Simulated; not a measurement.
# Simulated XPS, UPS and emission spectra of BaZrS3, part 2 of 2

Aim: the valence spectrum of BaZrS3 from He I to hard X-rays, and which orbitals make each feature. Spin–orbit coupling is left out of the bands throughout.

DFT, LDA, plane-wave PAW, default files, scalar-relativistic (the session's first sound run).

So far, gap on the k-mesh (eV): step 2 (the base run, LDA) 0.906; step 3 (with PBEsol) 0.950.

### Step 4. Another set of PAW files

This step: DFT, LDA, plane-wave PAW, JTH files, scalar-relativistic.

Other PAW files test how much hangs on the potentials.

File input.yaml:

```yaml
crystal:
  lattice:
    - [7.13448881, 0.0, 0.0]
    - [0.0, 10.04182376, 0.0]
    - [0.0, 0.0, 7.0635613]
  atoms:
    - { symbol: Ba, position: [0.95697275, 0.75, 0.99124992] }
    - { symbol: Ba, position: [0.54302725, 0.25, 0.49124992] }
    - { symbol: Ba, position: [0.45697275, 0.75, 0.50875008] }
    - { symbol: Ba, position: [0.04302725, 0.25, 0.00875008] }
    - { symbol: Zr, position: [0.0, 0.5, 0.5] }
    - { symbol: Zr, position: [0.5, 0.5, 0.0] }
    - { symbol: Zr, position: [0.5, 0.0, 0.0] }
    - { symbol: Zr, position: [0.0, 0.0, 0.5] }
    - { symbol: S, position: [0.21325579, 0.53182143, 0.78661805] }
    - { symbol: S, position: [0.28674421, 0.46817857, 0.28661805] }
    - { symbol: S, position: [0.71325579, 0.96817857, 0.71338195] }
    - { symbol: S, position: [0.78674421, 0.03182143, 0.21338195] }
    - { symbol: S, position: [0.78674421, 0.46817857, 0.21338195] }
    - { symbol: S, position: [0.71325579, 0.53182143, 0.71338195] }
    - { symbol: S, position: [0.28674421, 0.03182143, 0.28661805] }
    - { symbol: S, position: [0.21325579, 0.96817857, 0.78661805] }
    - { symbol: S, position: [0.00584184, 0.75, 0.43910274] }
    - { symbol: S, position: [0.49415816, 0.25, 0.93910274] }
    - { symbol: S, position: [0.50584184, 0.75, 0.06089726] }
    - { symbol: S, position: [0.99415816, 0.25, 0.56089726] }
kpoints:
  mp_grid: { grid: [4, 2, 4] }
  band_path:
    path:
      - [0.0, 0.0, 0.0]
      - [0.5, 0.0, 0.0]
      - [0.5, 0.5, 0.0]
      - [0.0, 0.5, 0.0]
      - [0.0, 0.0, 0.0]
      - [0.0, 0.0, 0.5]
      - [0.5, 0.0, 0.5]
      - [0.5, 0.5, 0.5]
      - [0.0, 0.5, 0.5]
      - [0.0, 0.0, 0.5]
    npoints: 6
scf:
  occupations: { method: fermi_dirac, width: 0.02 }
  n_extra_bands: 40
hamiltonian:
  xc: lda
  pseudopotentials: { kind: paw, source: jth }
output:
  forces: true
  stress: true
  dos:
    projected:
      site_lists:
        Ba1: [0, 1, 2, 3]
        Zr5: [4, 5, 6, 7]
        S9: [8, 9, 10, 11, 12, 13, 14, 15]
        S17: [16, 17, 18, 19]
    de: 0.05
    e_range: [-36, 12]
    nscf_kmesh: { grid: [6, 4, 6] }
  fatbands: true
```

Started as:

```
$ dft run input.yaml --threads 4 --pin off --max-ram 8192MiB --backend cpu --events-out ev --progress --plain --runs-dir out
```

Elapsed: 11 min, on 4 threads of Arm Neoverse V2, shared host; peak memory 6.4 GiB; 44 min of CPU time.

This step gave:

| Property | Result |
| --- | --- |
| free energy | -49796.9999 eV |
| Fermi energy | 7.519 eV |
| pressure | -4.434 GPa |
| gap on the k-mesh | 0.9066 eV |
| share of occupied states in no projected shell | 0.0021 of the occupied states in the window |
| gap on the path | 0.9066 eV |
| least direct gap on the path | 0.9066 eV |

The electronic bands at the labelled points (eV, zero at the valence-band maximum; v1 is the highest filled band, c1 the lowest empty one):

```tsv
point	v4	v3	v2	v1	c1	c2	c3	c4
Γ	-0.14	-0.06	-0.03	0.00	0.91	1.01	1.05	1.17
halfway	-0.31	-0.20	-0.13	-0.11	1.34	1.36	1.62	1.68
X	-0.51	-0.51	-0.26	-0.26	1.96	1.96	2.10	2.10
halfway	-0.48	-0.48	-0.27	-0.27	2.03	2.03	2.15	2.15
S	-0.34	-0.34	-0.34	-0.34	2.31	2.31	2.31	2.31
halfway	-0.35	-0.35	-0.22	-0.22	1.64	1.64	2.07	2.07
Y	-0.26	-0.26	-0.17	-0.17	1.08	1.08	1.97	1.97
halfway	-0.22	-0.18	-0.17	-0.09	1.06	1.08	1.28	1.42
Γ	-0.14	-0.06	-0.03	0.00	0.91	1.01	1.05	1.17
halfway	-0.26	-0.18	-0.16	-0.13	1.30	1.37	1.50	1.66
Z	-0.47	-0.47	-0.29	-0.29	2.00	2.00	2.11	2.11
halfway	-0.59	-0.59	-0.10	-0.10	1.39	1.39	2.49	2.49
U	-0.37	-0.37	-0.03	-0.03	1.04	1.04	2.45	2.45
halfway	-0.63	-0.63	-0.08	-0.08	1.41	1.41	2.48	2.48
R	-0.36	-0.36	-0.36	-0.36	2.10	2.10	2.10	2.10
halfway	-0.42	-0.42	-0.29	-0.29	2.12	2.12	2.17	2.17
T	-0.36	-0.36	-0.30	-0.30	2.27	2.27	2.28	2.28
halfway	-0.43	-0.43	-0.29	-0.29	2.07	2.07	2.14	2.14
Z	-0.47	-0.47	-0.29	-0.29	2.00	2.00	2.11	2.11
```

Of the projections kept (Ba s, Ba p, Ba d, Zr s, Zr p, Zr d, S s, S p, not projected), the largest for each band there; the rest of the weight can lie on other orbitals:

```tsv
point	v4	v3	v2	v1	c1	c2	c3	c4
Γ	S p 0.88	S p 0.96	S p 0.97	S p 0.98	Zr d 0.89	Zr d 0.84	Zr d 0.85	Zr d 0.93
X	S p 0.87	S p 0.87	S p 0.91	S p 0.91	Zr d 0.69	Zr d 0.69	Zr d 0.72	Zr d 0.72
S	S p 0.92	S p 0.92	S p 0.92	S p 0.92	Zr d 0.69	Zr d 0.69	Zr d 0.69	Zr d 0.69
Y	S p 0.93	S p 0.93	S p 0.89	S p 0.89	Zr d 0.91	Zr d 0.91	Zr d 0.68	Zr d 0.68
Γ	S p 0.88	S p 0.96	S p 0.97	S p 0.98	Zr d 0.89	Zr d 0.84	Zr d 0.85	Zr d 0.93
Z	S p 0.88	S p 0.88	S p 0.90	S p 0.90	Zr d 0.72	Zr d 0.72	Zr d 0.70	Zr d 0.70
```

The DOS has structure finer than the step of the table below, so its rows give means over 2 eV, whole bins alone (the curve runs from -28.4 to 5.84 eV). Peaks (eV: height): total -26.9: 240, -26.5: 44.0, -11.8: 49.2, -2.5: 40.4; S 3p -3.1: 17.2, -2.5: 28.4, -0.5: 23.3, -0.3: 21.6; Ba 5p -12.1: 23.1, -11.8: 43.0, -10.7: 10.7; S 3s -12.3: 7.46, -11.0: 22.5; Zr 4d -3.1: 7.87, 2.7: 16.6, 3.0: 12.8, 3.9: 8.60.

* holds the states left over by the projection beside any projected weight of its own. Table of DOS by E, zero at the valence-band maximum; means over each step; 7 of 12 lines; values in states/eV/cell:

```tsv
E (eV)	total	S 3p	Ba 5p	S 3s	Zr 4d	Zr 5p	Ba 5d
-26	16.0	0.199	2.6e-4	0.0573	0.00758	0.173	0.0275
-24	0	0	0	0	0	0	0
-22	0	0	0	0	0	0	0
-20	0	0	0	0	0	0	0
-18	0	0	0	0	0	0	0
-16	0	0	0	0	0	0	0
-14	0	0	0	0	0	0	0
-12	14.8	0.193	9.25	3.65	0.290	0.749	0.213
-10	9.17	0.0370	2.37	5.43	0.372	0.576	0.218
-8	0	0	0	0	0	0	0
-6	0	0	0	0	0	0	0
-4	7.03	4.53	0	0.0494	1.42	0.170	0.243
-2	18.6	13.1	0	0.154	2.86	0.866	1.07
0	10.4	9.02	0	0.0981	0.473	0.122	0.481
2	10.2	1.64	0	0.122	7.29	0.138	0.582
4	11.9	1.24	0	0.747	3.83	0.301	4.41
```

The two runs compared:

```tsv
quantity	this run	base run	difference
gap on the path (eV)	0.9066	0.9063	3.0e-4
least direct gap on the path (eV)	0.9066	0.9063	3.0e-4
gap on the k-mesh (eV)	0.90657	0.90630	2.7e-4
```

The gap on the path, least direct gap on the path and gap on the k-mesh move by 0.00 eV at most against the base run, so this change doesn't matter for them.

### Step 5. Other settings: hamiltonian.dispersion = "d4"

This step: DFT, LDA, plane-wave PAW, default files, scalar-relativistic; changed: hamiltonian.dispersion = "d4".

Some settings are changed to see whether the read-outs move.

Changes to input.yaml since step 4:

```diff
@@ -28,15 +28,2 @@
   mp_grid: { grid: [4, 2, 4] }
-  band_path:
-    path:
-      - [0.0, 0.0, 0.0]
-      - [0.5, 0.0, 0.0]
-      - [0.5, 0.5, 0.0]
-      - [0.0, 0.5, 0.0]
-      - [0.0, 0.0, 0.0]
-      - [0.0, 0.0, 0.5]
-      - [0.5, 0.0, 0.5]
-      - [0.5, 0.5, 0.5]
-      - [0.0, 0.5, 0.5]
-      - [0.0, 0.0, 0.5]
-    npoints: 6
 scf:
@@ -46,3 +33,4 @@
   xc: lda
-  pseudopotentials: { kind: paw, source: jth }
+  pseudopotentials: { kind: paw }
+  dispersion: d4
 output:
@@ -60,2 +48 @@
     nscf_kmesh: { grid: [6, 4, 6] }
-  fatbands: true
```

It took 80 s on 4 threads; peak memory 2.3 GiB.

A gap read on the k-mesh alone can miss the band edges.

This step gave:

```yaml
free_energy: -49905.9845 eV
fermi_energy: 7.448 eV
pressure: -6.428 GPa
gap_on_the_k_mesh: 0.9063 eV
share_of_occupied_states_in_no_projected_shell: 0.0098 of the occupied states in the window
```

This run's widths, added to any smearing of the DOS itself: Gaussian 0.2 eV, Lorentzian 0.2 eV plus 0.08 an eV of depth. Table of intensity by binding energy, zero at the valence-band maximum; values in % of the maximum within 13 eV:

```tsv
binding energy (eV)	21.2 eV	40.8 eV	900 eV	1486.7 eV	5414.7 eV
-1	2.18	2.70	2.49	1.73	0.816
0	19.7	21.7	21.1	13.1	3.81
1	55.0	58.2	52.4	32.5	9.08
2	66.2	66.3	50.4	31.3	8.64
3	90.0	88.4	62.7	39.1	10.9
4	22.3	23.6	19.2	12.6	4.96
5	3.51	4.84	4.40	3.35	2.04
6	1.50	3.28	3.44	2.96	2.28
7	0.853	3.43	4.02	3.68	3.15
8	0.555	4.77	5.99	5.66	5.05
9	0.392	8.95	11.8	11.3	10.2
10	-	28.7	39.7	37.8	33.6
11	-	73.7	99.5	95.2	86.1
12	-	75.0	92.5	93.3	93.8
13	-	22.9	28.7	28.8	28.4
14	-	8.26	10.3	10.2	9.94
15	-	4.66	5.75	5.68	5.41
16	-	3.36	4.09	4.03	3.77
17	-	2.86	3.43	3.37	3.10
18	-	2.76	3.26	3.21	2.91
19	-	2.95	3.44	3.39	3.04
20	-	3.42	3.96	3.91	3.49
21	-	4.29	4.95	4.89	4.34
22	-	5.82	6.71	6.64	5.90
23	-	8.67	10.0	9.93	8.84
24	-	14.5	16.9	16.8	15.0
25	-	28.6	33.6	33.4	30.2
26	-	64.7	75.8	75.3	67.7
27	-	94.2	104	102	87.3
28	-	49.0	52.9	52.1	43.9
```

Spectra as before, but with a recipe of its own (widths, and in some runs the light), which changes peak heights and what is resolved: Gaussian 0.2 eV, Lorentzian 0.2 eV plus 0.08 times the binding energy, unpolarised light, analyser at 45°, Fermi edge at 77 K; some photon energies differ too.

The gap on the k-mesh moves by 0.00 eV at most against the base run, as it must, since a dispersion term adds to energy and forces alone.

### Step 6. Results

* least gap on the mesh and the path: 0.91 eV
* strongest listed peak within 13 eV of the zero, at 1486.7 eV: 11.8 eV binding, mostly Ba 5p
* strongest listed peak within 13 eV of the zero, at 21.2 eV: 2.6 eV binding, mostly Zr 4d
* Zr 4d centre of the filled part: -3.70 eV (2.8 states an atom)
* LDA (2.4 min on 4 threads): gap 0.91 eV, highest Al Kα peak within 13 eV at 11.8 eV (Ba 5p)
* PBEsol (2.4 min on 4 threads): gap 0.95 eV, highest Al Kα peak within 13 eV at 11.7 eV (Ba 5p)
* another set of paw files (11 min on 4 threads): gap 0.91 eV, highest Al Kα peak within 13 eV at 11.9 eV (Ba 5p)
* other settings (80 s on 4 threads): gap 0.91 eV, highest Al Kα peak within 13 eV at 11.7 eV (Ba 5p)

In words: BaZrS3 is an insulator or semiconductor at the base level (gap 0.91 eV), and its valence spectrum changes with photon energy as the shells' cross sections do. At 21.2 eV the valence spectrum has its highest listed peaks within 9.25 eV at 0.7 eV (S 3p) and 2.6 eV (Zr 4d). At 1486.7 eV the valence spectrum has its highest listed peaks within 13 eV at 0.6 eV (S 3p), 2.5 eV (S 3p), 10.8 eV (S 3s) and 11.8 eV (Ba 5p), and the deeper Zr 4p line at 26.8 eV is higher still (without the spin–orbit splitting that a measurement shows). The shell named is the one with most of the intensity, cross sections included, not always the one with most states there. In the main run, from 1486.7 eV towards hard X-rays the Ba 5s share grows by 12 points, as its cross section falls more slowly with photon energy than those of the shells it gains on. With PBEsol, the gap on the path moves from 0.91 to 0.95 eV. With potentials jth, the gap on the path stays within 0.02 eV. At 21.2 eV the area is led by S 3p (53 %), at 9251.7 eV by Ba 5p (33 %), a shell that the model's window at 21.2 eV leaves out. Kohn–Sham levels aren't quasiparticle energies, so peak positions are approximate. Each run has its own recipe for the spectra (widths, photon energies, in some runs the light), so peak heights and places can differ between runs for that reason too. The structure comes from a computed Materials Project entry, not from a measurement. Semilocal Kohn–Sham gaps are too small as a rule. Runs of this task that aren't shown: a run on the same cell and settings as one shown. Spin–orbit coupling is left out, which matters for the heavy atoms here.

Comparison with the measured values:

| quantity | measured | LDA | PBEsol | LDA JTH |
| --- | --- | --- | --- | --- |
| band gap (least gap) (eV) | 1.85 | 0.91 (-0.94 eV) | 0.95 (-0.90 eV) | 0.91 (-0.94 eV) |

Cost of the run behind each value, in core time: LDA 9.7 min, PBEsol 9.5 min, LDA JTH 45 min.

Measured values from arxiv:1804.09362 (2018).

Verdict: The band gap is off by -0.94 eV at LDA. Local and semilocal functionals usually give gaps below the measured ones. An optical gap can lie under the band gap by the exciton's binding. Spin-orbit coupling, left out here, can change the gap with such heavy elements. Zero-point and thermal motion shift the measured gap. No cell relaxation is part of this session.

[Logs are printed without paths, hosts, clocks, repeated set-up lines and the standing remarks that a program may print on its own settings, such as how far it seeks lower states.]

[Hosts, paths, dates, database ids (printed as entryN), source tags and the programs' standing remarks are cut or masked in the printed files.]

[Maps of the electrostatic potential energy from the program leave out the sawtooth potential of an applied field or a dipole correction, so their vacuum need not be flat; work functions include it.]

[Peak lists hold at most the 14 tallest peaks of each spectrum; further lines can be left out.]
